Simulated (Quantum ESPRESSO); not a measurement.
# GaAs (F-43m): modes at Γ and the response to a field

Which modes does GaAs (F-43m) have at the zone centre?

Main program and level: Quantum ESPRESSO 7.5; DFT LDA, scalar-relativistic, plane waves, PseudoDojo norm-conserving pseudopotentials.

Most raw output is cut from this account.

## (1) The structure

The structure is cubic, space group F-43m (No. 216). The conventional cell has a = 5.654 Å, b = 5.654 Å, c = 5.654 Å, α = 90.00°, β = 90.00°, γ = 90.00°. Nearest to Ga lie 4 As at 2.45 Å. Nearest to As lie 4 Ga at 2.45 Å. Farther neighbours are not listed.

## (2) A probe with smearing

A cheap run with smearing and empty bands tells whether the crystal has a gap, which decides between fixed occupations and smearing later on.

probe.in reads:

```
&control
   calculation = 'scf'
   prefix = 'x'
   outdir = './tmp'
   pseudo_dir = './pseudo'
   tprnfor = .true.
   tstress = .true.
   verbosity = 'high'
/
&system
   ibrav = 0
   nat = 2
   ntyp = 2
   ecutwfc = 80.0
   occupations = 'smearing'
   smearing = 'gaussian'
   degauss = 0.01
/
&electrons
   conv_thr = 1.0d-07
   mixing_beta = 0.7
   electron_maxstep = 100
/
ATOMIC_SPECIES
 Ga     69.7230  Ga.upf
 As     74.9216  As.upf
CELL_PARAMETERS angstrom
     0.000000000    2.826850000    2.826850000
     2.826850000    0.000000000    2.826850000
     2.826850000    2.826850000    0.000000000
ATOMIC_POSITIONS crystal
 Ga     0.000000000   0.000000000   0.000000000
 As     0.250000000   0.250000000   0.250000000
K_POINTS automatic
 6 6 6 0 0 0
```

Run with:

```bash
$ OMP_NUM_THREADS=1 mpirun -n 4 pw.x -nk 4 -in probe.in > probe.out
```

Run time: 3.7 s. Hardware: 4 MPI ranks of Intel Xeon Platinum 8375C at 2.90GHz (Ice Lake), shared host; 14 s of CPU time.

Read from the output:

```yaml
volume_per_atom: 22.59 Å³
pressure: -2.110 GPa
gap_on_the_k_mesh: 0.2761 eV
```

A gap of 0.28 eV on this mesh is too small to trust, so smearing is kept; the start stands at -2.1 GPa.

## (3) Relaxation

The relaxation runs at a cutoff a fifth above that of the response, since stress converges more slowly with the basis than frequencies do. Forces and stress are brought to rest with tight thresholds.

relax.in reads:

```
&control
   calculation = 'vc-relax'
   prefix = 'x'
   outdir = './tmp'
   pseudo_dir = './pseudo'
   tprnfor = .true.
   tstress = .true.
   forc_conv_thr = 2.0d-05
   etot_conv_thr = 1.0d-07
   nstep = 40
/
&system
   ibrav = 0
   nat = 2
   ntyp = 2
   ecutwfc = 96
   occupations = 'smearing'
   smearing = 'gaussian'
   degauss = 0.002
/
&electrons
   conv_thr = 1.0d-11
   mixing_beta = 0.7
   electron_maxstep = 100
/
&ions
/
&cell
   press_conv_thr = 0.2
/
ATOMIC_SPECIES
 Ga     69.7230  Ga.upf
 As     74.9216  As.upf
CELL_PARAMETERS angstrom
     0.000000000    2.826850000    2.826850000
     2.826850000    0.000000000    2.826850000
     2.826850000    2.826850000    0.000000000
ATOMIC_POSITIONS crystal
 Ga     0.000000000   0.000000000   0.000000000
 As     0.250000000   0.250000000   0.250000000
K_POINTS automatic
 10 10 10 0 0 0
```

Run with:

```bash
$ OMP_NUM_THREADS=1 mpirun -n 4 pw.x -nk 4 -in relax.in > relax.out
```

It took 75 s on 4 MPI ranks; 5 min of CPU time.

Relaxation path:

```
step  energy less that of the first step (eV)  largest force (eV/Å)  pressure (GPa)  volume (Å³)
   1                                   0.0000                0.0000           -1.96        45.18
   2                                  -0.0046                0.0000           -1.29        44.73
   3                                  -0.0078                0.0000           -0.22        44.06
   4                                  -0.0079                0.0000            0.01        43.92
   5                                  -0.0079                0.0000            0.00        43.93
   6                                  -0.0078                0.0000            0.00        43.93
```

```
conventional cell, symmetrised  before  after  change
                         a (Å)   5.654  5.601  -0.9 %
                         b (Å)   5.654  5.601  -0.9 %
                         c (Å)   5.654  5.601  -0.9 %
              volume (Å³/atom)   22.59  21.96  -2.8 %
```

Final coordinates:

```
Ga As
1.0
     0.00000    2.80052    2.80052
     2.80052    0.00000    2.80052
     2.80052    2.80052    0.00000
Ga As
1 1
Direct
  0.00000 0.00000 0.00000
  0.25000 0.25000 0.25000
```

The last row of the table of steps is pw.x's closing run on a basis chosen anew for the final cell, so its energy can jump.

Numbers from this step:

```yaml
volume_per_atom: 21.96 Å³
pressure: -0.003000 GPa
gap_on_the_k_mesh: 0.4919 eV
```

The volume changes by -2.8 % from the cell with which this run began.

## (4) Self-consistent run for the response

The response is built on this ground state, so it is converged far tighter than an energy would need. Smearing stays on, as the first look found no gap above 0.3 eV.

scf.in reads:

```
&control
   calculation = 'scf'
   prefix = 'x'
   outdir = './tmp'
   pseudo_dir = './pseudo'
   tprnfor = .true.
   tstress = .true.
/
&system
   ibrav = 0
   nat = 2
   ntyp = 2
   ecutwfc = 80.0
   occupations = 'smearing'
   smearing = 'gaussian'
   degauss = 0.002
/
&electrons
   conv_thr = 1.0d-12
   mixing_beta = 0.7
   electron_maxstep = 100
/
ATOMIC_SPECIES
 Ga     69.7230  Ga.upf
 As     74.9216  As.upf
CELL_PARAMETERS angstrom
     0.000000000    2.800519974    2.800519974
     2.800519974    0.000000000    2.800519974
     2.800519974    2.800519974    0.000000000
ATOMIC_POSITIONS crystal
 Ga     0.000000000   0.000000000   0.000000000
 As     0.250000000   0.250000000   0.250000000
K_POINTS automatic
 10 10 10 0 0 0
```

Run with:

```bash
$ OMP_NUM_THREADS=1 mpirun -n 4 pw.x -nk 4 -in scf.in > scf.out
```

Elapsed: 13 s, on 4 MPI ranks; 53 s of CPU time.

Numbers from this step:

| Property | Result |
| --- | --- |
| pressure | -0.146 GPa |
| gap on the k-mesh | 0.4918 eV |

The cell stands at -0.15 GPa, close enough for phonons.

## (5) Ground state

The smeared run left no partial occupations, so the cell has a gap; with fixed occupations the field response becomes possible.

Edit scf.in of step 4 so:

```diff
@@ -13,5 +13,4 @@
    ecutwfc = 80.0
-   occupations = 'smearing'
-   smearing = 'gaussian'
-   degauss = 0.002
+   occupations = 'fixed'
+   nbnd = 16
 /
```

The job ended after 11 s (4 MPI ranks; 45 s of CPU time).

## (6) Linear response at Γ

At q = 0 one unit cell holds all displacements; symmetry groups them into irreducible representations that are solved one by one. The response to a field gives ε∞ and the Born charges, which polar modes need.

ph.in reads:

```
phonons
&inputph
   prefix = 'x'
   outdir = './tmp'
   fildyn = 'g.dyn'
   tr2_ph = 1.0d-18
   epsil = .true.
/
0.000000000000 0.000000000000 0.000000000000
```

Run with:

```bash
$ OMP_NUM_THREADS=1 mpirun -n 4 ph.x -nk 4 -in ph.in > ph.out
```

The job ended after 6.9 min (4 MPI ranks).

Read from the output:

| Item | Value |
| --- | --- |
| miss of the charge sum rule | 0.1216 e |
| largest acoustic frequency at the zone centre before the sum rule | -1.74 cm⁻¹ |
| highest optical zone-centre mode (no LO-TO term) | 269.1 cm⁻¹ |
| lowest optical zone-centre mode | 269.1 cm⁻¹ |
| mean high-frequency dielectric constant | 23.61 |
| largest Born charge in size (third of the trace) | 2.190 e |

Born charge (rows field, columns displacement), before the sum rule (e), principal values of the symmetric part by kind of site:

```
atom  atoms with these values    low  middle   high   mean
 Ga1                        1   2.07    2.07   2.07   2.07
 As2                        1  -2.19   -2.19  -2.19  -2.19
```

In full for Ga1:

```
2.07 0.00 0.00
0.00 2.07 0.00
0.00 0.00 2.07
```

High-frequency dielectric tensor:

```
23.61  0.00  0.00
 0.00 23.61  0.00
 0.00  0.00 23.61
```

The acoustic modes at Γ come out as far as 1.7 cm⁻¹ from zero, where they should vanish, a small numerical error; the Born charges miss their sum rule by 0.12 e, too much: mesh or cutoff is short for the field response.

## (7) Zone-centre analysis

A rigid shift of the crystal must cost nothing, but grids and finite bases break this; the acoustic sum rule is imposed before the matrix is diagonalised again. With Born charges the intensities follow, and the static dielectric tensor.

dynmat.in reads:

```
&input
   fildyn = 'g.dyn'
   asr = 'simple'
   fileig = 'dynmat.eig'
   lperm = .true.
/
```

Run with:

```bash
$ dynmat.x -in dynmat.in > dynmat.out
```

Run time: 0.64 s. Hardware: 1 thread.

Numbers from this step:

```
highest optical zone-centre mode (no LO-TO term) : 269.2 cm⁻¹
lowest optical zone-centre mode                  : 269.2 cm⁻¹
mean static dielectric constant                  : 25.55
```

Unit eigenvectors of the mass-weighted matrix after the sum rule; no LO-TO term. Modes at Γ, with each element's share of the kinetic energy:

```
mode  frequency (cm⁻¹)  symmetry  Ga %  As %
   1               0.0  acoustic    48    52
   2               0.0  acoustic    48    52
   3               0.0  acoustic    48    52
   4             269.2        T2    52    48
   5             269.2        T2    52    48
   6             269.2        T2    52    48
```

Displacements in mode 4 (269.2 cm⁻¹), the largest set to 1:
```
Ga1  0.00  1.00  0.00
As2  0.00 -0.93  0.00
```

Degenerate modes summed, no LO-TO term. Infrared lines, with heights relative to the strongest:

```
position (cm⁻¹)  lines merged  label  IR intensity, relative
            269             3     T2                     100
```

Static dielectric tensor (ions relaxed, fixed cell):

```
25.55  0.00  0.00
 0.00 25.55  0.00
 0.00  0.00 25.55
```

The rule moves no optical mode by more than 0.1 cm⁻¹.

## (8) Sum rules set otherwise: a sum rule for molecules or wires on a crystal

This rule also removes rotations, which suits molecules and not a crystal; it is tried to see the harm.

dynmat.in reads:

```
&input
   fildyn = 'g.dyn'
   asr = 'zero-dim'
   fileig = 'dynmat.eig'
   lperm = .true.
/
```

Run with:

```bash
$ dynmat.x -in dynmat.in > dynmat.out
```

Wall time 0.63 s (1 thread).

The run ended normally, but on settings that are not sound.

The fault: a sum rule for molecules or wires on a crystal; 2 optical modes are projected out to zero frequency, as if they were rotations, and the static dielectric tensor is spoilt.

For a crystal the rule has to be 'simple' or 'crystal'.

Zone-centre frequencies as printed; negative means imaginary. Modes:

```
mode  frequency (cm⁻¹)
   1                 0
   2                 0
   3                 0
   4                 0
   5                 0
   6             269.1
```

## (9) Sum rules set otherwise (asr no)

Without the rule the raw error of the acoustic modes shows.

dynmat.in reads:

```
&input
   fildyn = 'g.dyn'
   asr = 'no'
   fileig = 'dynmat.eig'
   lperm = .true.
/
```

Run with:

```bash
$ dynmat.x -in dynmat.in > dynmat.out
```

It took 0.64 s on 1 thread.

Numbers from this step:

| Property | Result |
| --- | --- |
| highest optical zone-centre mode (no LO-TO term) | 269.1 cm⁻¹ |
| lowest optical zone-centre mode | 269.1 cm⁻¹ |

Zone-centre frequencies as printed; negative means imaginary. Modes:

```
mode  frequency (cm⁻¹)
   1             -1.74
   2             -1.74
   3             -1.74
   4             269.1
   5             269.1
   6             269.1
```

Against the first rule no mode moves by more than 1.8 cm⁻¹.

## (10) The LO-TO splitting (1 0 0)

A longitudinal polar mode sets up a macroscopic field that stiffens it; the term hangs on the direction from which q goes to zero.

dynmat.in reads:

```
&input
   fildyn = 'g.dyn'
   asr = 'simple'
   fileig = 'dynmat.eig'
   q(1) = 1.0
   q(2) = 0.0
   q(3) = 0.0
/
```

Run with:

```bash
$ dynmat.x -in dynmat.in > dynmat.out
```

The job ended after 0.63 s (1 thread).

This step gave:

* highest mode moved by the LO-TO term: 280.0 cm⁻¹

Zone-centre frequencies as printed; negative means imaginary. Modes:

```
mode  frequency (cm⁻¹)
   1                 0
   2                 0
   3                 0
   4             269.2
   5             269.2
   6               280
```

The field moves one mode, from 269 to 280 cm⁻¹; the others stay.

## (11) Results

| Quantity | Value |
| --- | --- |
| space group after relaxation | F-43m |
| volume per atom | 22.0 Å³ |
| gap on the k-mesh | 0.492 eV |
| highest optical zone-centre mode (no LO-TO term) | 269.2 cm⁻¹ |
| highest mode moved by the LO-TO term (probably not converged in the k mesh) | 280.0 cm⁻¹ |
| mean high-frequency dielectric constant (probably not converged in the k mesh) | 23.6 |
| largest Born charge in size (third of the trace) (probably not converged in the k mesh) | 2.19 e |
| mean static dielectric constant (probably not converged in the k mesh) | 25.6 |
| imaginary optical modes at the zone centre (no q mesh in this session) | none |

At the LDA level the optical modes of GaAs (F-43m) at the zone centre (no LO-TO term) lie at 269 cm⁻¹. Along the directions run, the highest mode that the macroscopic field moves lies at 280 cm⁻¹. Lattice motion raises the mean dielectric constant from 23.61 to 25.55. The Born charges miss their sum rule by 0.12 e, a sign that the k mesh or the cutoff is short for the field response. ε∞, the Born charges and what follows from them are probably not converged in the k mesh. The Lyddane-Sachs-Teller relation holds: (ωLO/ωTO)² is 1.08 and ε₀/ε∞ is 1.08. These are harmonic frequencies at zero temperature: anharmonic shifts and linewidths and thermal expansion are left out.

[Host names and launcher messages were left out of these logs when they were recorded.]

[Logs are printed without paths, hosts, clocks, repeated set-up lines and the standing remarks that a program may print on its own settings, such as how far it seeks lower states.]

[Hosts, paths, dates, database ids (printed as entryN), source tags and the programs' standing remarks are cut or masked in the printed files.]
